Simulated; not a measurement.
**Magnetic state of CaCo2P2 from several starts**

Wanted: the moments of CaCo2P2 and the energy of each order that was tried.

Method: PBE; plane-wave spin-polarised DFT, collinear, default PAW files, self-consistent single point.

The experiments to compare with:

“Physical Properties of Metallic Antiferromagnetic CaCo1.86As2 Single Crystals” (2014, arxiv:1402.6725) quotes from earlier work for CaCo2P2, ThCr2Si2-type (literature value): moment (ordered moment per Co, in ab plane) 0.32 ± 0.02 μB [Literature value cited for comparison].

Report form: the programs' logs are mostly left out.

In doubt: warnings of the run leave room for a lower electronic state (steps 4, 6), so energies may not be the lowest and differences between runs may mislead.

### 1. The starting structure

It takes space group I4/mmm (No. 139, tetragonal). Conventional cell: a = 3.846 Å, b = 3.846 Å, c = 9.520 Å, α = 90.00°, β = 90.00°, γ = 90.00°. Ca has 10 P at 3.00 to 3.48 Å and 8 Co at 3.06 Å nearest. Nearest to Co lie 4 P at 2.22 Å and 4 Co at 2.72 Å and 4 Ca at 3.06 Å. P has 4 Co at 2.22 Å and 5 P at 2.56 to 3.50 Å and 5 Ca at 3.00 to 3.48 Å nearest. Farther neighbours are not listed.

### 2. Start 1: ferro ++

A self-consistent run from these starting moments shows which magnetic state they lead to.

All moments start parallel, the simplest order.

input.yaml reads:

```yaml
crystal:
  lattice:
    - [-1.922761238, 1.922761238, 4.7599417036]
    - [1.922761238, -1.922761238, 4.7599417036]
    - [1.922761238, 1.922761238, -4.7599417036]
  atoms:
    - { symbol: Ca, position: [0.0, 0.0, 0.0] }
    - { symbol: Co, position: [0.25, 0.75, 0.5], spin: 2.0 }
    - { symbol: Co, position: [0.75, 0.25, 0.5], spin: 2.0 }
    - { symbol: P, position: [0.6343299, 0.6343299, 0.0] }
    - { symbol: P, position: [0.3656701, 0.3656701, 0.0] }
magnetization:
  spin_polarized: true
kpoints:
  mp_grid: { grid: [14, 14, 14] }
hamiltonian:
  xc: pbe
scf:
  occupations: { method: fermi_dirac, width: 0.1 }
checkpoint:
  write: ground.run
  compress: false
  write_wavefunctions: false
  write_every: 100000
```

Command:

```console
> dft run input.yaml --threads 4 --pin off --max-ram 8192MiB --backend cpu --events-out ev --progress --plain --runs-dir out
```

The job ended after 23 s (4 threads of Arm Neoverse V1, shared host; peak memory 1 GiB; 90 s of CPU time).

Site moment by atom:

```
atom  site moment (μB)
 Ca1             0.007
 Co2             0.557
 Co3             0.557
  P4             0.007
  P5             0.007
```

The run ends ferromagnetic, with moments up to 0.557 μB.

### 3. Run 2 (antiferro +−)

Now an order with opposed moments, at the same cutoff and smearing.

input.yaml, as its differences from that of step 2:

```diff
@@ -8,3 +8,3 @@
     - { symbol: Co, position: [0.25, 0.75, 0.5], spin: 2.0 }
-    - { symbol: Co, position: [0.75, 0.25, 0.5], spin: 2.0 }
+    - { symbol: Co, position: [0.75, 0.25, 0.5], spin: -2.0 }
     - { symbol: P, position: [0.6343299, 0.6343299, 0.0] }
```

Wall time 62 s (4 threads); peak memory 1 GiB.

Site moment by atom:

```
atom  site moment (μB)
 Ca1             0.007
 Co2             0.557
 Co3             0.557
  P4             0.007
  P5             0.007
```

The run ends ferromagnetic, with moments up to 0.557 μB; some typed moments turned over.

### 4. Run 3 (antiferro q=(0,0,1/2) +−+−)

Wavevectors q are in fractions of the reciprocal vectors of the first cell as typed.

This order needs a doubled cell of 10 atoms.

input.yaml, the sections that differ from step 3:

```yaml
crystal:
  lattice:
    - [-1.922761238, 1.922761238, 4.7599417036]
    - [1.922761238, -1.922761238, 4.7599417036]
    - [3.845522476, 3.845522476, -9.5198834072]
  atoms:
    - { symbol: Ca, position: [0.0, 0.0, 0.0] }
    - { symbol: Ca, position: [0.0, 0.0, 0.5] }
    - { symbol: Co, position: [0.25, 0.75, 0.25], spin: 2.0 }
    - { symbol: Co, position: [0.25, 0.75, 0.75], spin: -2.0 }
    - { symbol: Co, position: [0.75, 0.25, 0.25], spin: 2.0 }
    - { symbol: Co, position: [0.75, 0.25, 0.75], spin: -2.0 }
    - { symbol: P, position: [0.6343299, 0.6343299, 0.0] }
    - { symbol: P, position: [0.6343299, 0.6343299, 0.5] }
    - { symbol: P, position: [0.3656701, 0.3656701, 0.0] }
    - { symbol: P, position: [0.3656701, 0.3656701, 0.5] }
kpoints:
  mp_grid: { grid: [14, 14, 7] }
# magnetization, hamiltonian, scf, checkpoint: as in step 3
```

The job ended after 2.5 min (4 threads; peak memory 4.1 GiB; 10 min of CPU time).

Site moment by atom:

```
atom  site moment (μB)
 Ca1             0.000
 Ca2             0.000
 Co3             0.306
 Co4            -0.306
 Co5             0.306
 Co6            -0.306
  P7             0.000
  P8             0.000
  P9             0.000
 P10             0.000
```

The run ends antiferromagnetic, with moments up to 0.306 μB, 8.17 meV an atom above the first run in free energy.

### 5. Order 4, typed as antiferro q=(0,1/2,0) +−+−

The cell is doubled to 10 atoms to hold this order.

This run holds the same structure in another cell (b 5.482 → 10.964 Å, c 10.964 → 5.482 Å).

input.yaml, the sections that differ from step 4:

```yaml
crystal:
  lattice:
    - [-1.922761238, 1.922761238, 4.7599417036]
    - [3.845522476, -3.845522476, 9.5198834072]
    - [1.922761238, 1.922761238, -4.7599417036]
  atoms:
    - { symbol: Ca, position: [0.0, 0.0, 0.0] }
    - { symbol: Ca, position: [0.0, 0.5, 0.0] }
    - { symbol: Co, position: [0.25, 0.375, 0.5], spin: 2.0 }
    - { symbol: Co, position: [0.25, 0.875, 0.5], spin: -2.0 }
    - { symbol: Co, position: [0.75, 0.125, 0.5], spin: 2.0 }
    - { symbol: Co, position: [0.75, 0.625, 0.5], spin: -2.0 }
    - { symbol: P, position: [0.6343299, 0.31716495, 0.0] }
    - { symbol: P, position: [0.6343299, 0.81716495, 0.0] }
    - { symbol: P, position: [0.3656701, 0.18283505, 0.0] }
    - { symbol: P, position: [0.3656701, 0.68283505, 0.0] }
kpoints:
  mp_grid: { grid: [14, 7, 14] }
# magnetization, hamiltonian, scf, checkpoint: as in step 4
```

Elapsed: 5.6 min, on 4 threads; peak memory 6.1 GiB.

The run was cut off at the time limit after its SCF loop had closed; no result of it is taken.

### 6. Order 5, typed as antiferro q=(0,0,1/2) +−−+

The cell is doubled to 10 atoms to hold this order.

input.yaml, the sections that differ from step 5:

```yaml
crystal:
  lattice:
    - [-1.922761238, 1.922761238, 4.7599417036]
    - [1.922761238, -1.922761238, 4.7599417036]
    - [3.845522476, 3.845522476, -9.5198834072]
  atoms:
    - { symbol: Ca, position: [0.0, 0.0, 0.0] }
    - { symbol: Ca, position: [0.0, 0.0, 0.5] }
    - { symbol: Co, position: [0.25, 0.75, 0.25], spin: 2.0 }
    - { symbol: Co, position: [0.25, 0.75, 0.75], spin: -2.0 }
    - { symbol: Co, position: [0.75, 0.25, 0.25], spin: -2.0 }
    - { symbol: Co, position: [0.75, 0.25, 0.75], spin: 2.0 }
    - { symbol: P, position: [0.6343299, 0.6343299, 0.0] }
    - { symbol: P, position: [0.6343299, 0.6343299, 0.5] }
    - { symbol: P, position: [0.3656701, 0.3656701, 0.0] }
    - { symbol: P, position: [0.3656701, 0.3656701, 0.5] }
kpoints:
  mp_grid: { grid: [14, 14, 7] }
# magnetization, hamiltonian, scf, checkpoint: as in step 5
```

The job ended after 2.4 min (4 threads; peak memory 4.1 GiB).

The run ends antiferromagnetic, with moments up to 0.312 μB, 8.07 meV an atom above the first run in free energy.

### 7. Run 6 (antiferro q=(1/2,1/2,1/2) +−−+)

The cell is doubled to 10 atoms to hold this order.

This run holds the same structure in another cell (a 5.482 → 10.964 Å, b 5.482 → 9.520 Å, c 10.964 → 3.846 Å, α 138.9 → 90.0°, β 138.9 → 69.5°, γ 59.5 → 29.7°).

input.yaml, the sections that differ from step 6:

```yaml
crystal:
  lattice:
    - [-3.845522476, 3.845522476, 9.5198834072]
    - [0.0, 0.0, 9.5198834072]
    - [0.0, 3.845522476, 0.0]
  atoms:
    - { symbol: Ca, position: [0.0, 0.0, 0.0] }
    - { symbol: Ca, position: [0.5, 0.0, 0.0] }
    - { symbol: Co, position: [0.5, 0.75, 0.5], spin: 2.0 }
    - { symbol: Co, position: [0.0, 0.75, 0.5], spin: -2.0 }
    - { symbol: Co, position: [0.0, 0.25, 0.5], spin: -2.0 }
    - { symbol: Co, position: [0.5, 0.25, 0.5], spin: 2.0 }
    - { symbol: P, position: [0.0, 0.6343299, 0.0] }
    - { symbol: P, position: [0.5, 0.6343299, 0.0] }
    - { symbol: P, position: [0.0, 0.3656701, 0.0] }
    - { symbol: P, position: [0.5, 0.3656701, 0.0] }
kpoints:
  mp_grid: { grid: [7, 14, 14] }
# magnetization, hamiltonian, scf, checkpoint: as in step 6
```

The job ended after 1.7 min (4 threads; peak memory 1.9 GiB).

The run ends ferromagnetic, with moments up to 0.557 μB; some typed moments turned over.

### 8. The states side by side

Lowest of the starts tried; no proof of the ground state; «order kept» is no where a typed moment turned over or fell under 0.15 μB. Ranking, by row:

```
                   typed order        final state  order kept  energy over the lowest (meV an atom)  energy (meV a magnetic atom)  largest moment (μB)  net moment (μB a cell)  atoms
                      ferro ++      ferromagnetic         yes                                     0                             0                0.557                   1.139      5
                  antiferro +-      ferromagnetic          no                                     0                             0                0.557                   1.139      5
antiferro q=(1/2,1/2,1/2) +--+      ferromagnetic          no                                 0.001                         0.001                0.557                   2.277     10
    antiferro q=(0,0,1/2) +--+  antiferromagnetic         yes                                 8.074                         20.18                0.312                       0     10
    antiferro q=(0,0,1/2) +-+-  antiferromagnetic         yes                                  8.17                         20.43                0.306                       0     10
```

### 9. Results

```json
{
 "lowest state found": "ferromagnetic (typed ferro ++)",
 "largest site moment in that state": "0.557 μB",
 "net moment a cell in that state": "1.14 μB",
 "next state": "antiferromagnetic, 20.2 meV a magnetic atom higher"
}
```

**Reading.** Of the runs that finished, the ferromagnetic state from the start «ferro ++» lies lowest, with moments up to 0.557 μB, 20 meV a magnetic atom below the next, an antiferromagnetic state. 2 of 5 starts lost or turned typed moments, so their energies belong to the state reached, not the one typed. Not in the ranking, since the run did not finish: «antiferro q=(0,1/2,0) +−+−». These are free energies at a smearing of 0.1 eV; extrapolated to zero width the step to the next state is 31.0 meV a magnetic atom.

**Limits.** Only free energies at a smearing of 0.1 eV are compared; with states at the Fermi level the differences shift at zero width. Only 3 distinct collinear end states were compared; further patterns, canted and longer-period orders are not in the ranking. Computed site moments are spin alone, inside a sphere; measured ones hold the orbital part as well. The cell is a computed entry of a database, at its computed volume; whether it is the phase that this substance takes at low temperature was not checked, so the results belong to this structure alone.

Computed beside measured:

```
        quantity  measured             PBE
moment (Co) (μB)      0.32  0.56 (+73.9 %)
```

Measured values from arxiv:1402.6725 (2014).

**Verdict.** The moment is off by +73.9 %. No cell relaxation is part of this session.

[Logs and program files are shortened in this print: banners, set-up blocks, solver, clock and traceback lines can be left out without a mark of their own.]

[Logs are printed without paths, hosts, clocks, repeated set-up lines and the standing remarks that a program may print on its own settings, such as how far it seeks lower states.]

[Hosts, paths, dates, database ids (printed as entryN), source tags and the programs' standing remarks are cut or masked in the printed files.]

[Where a cell is said to come from a database of computed structures, the database is the Materials Project.]
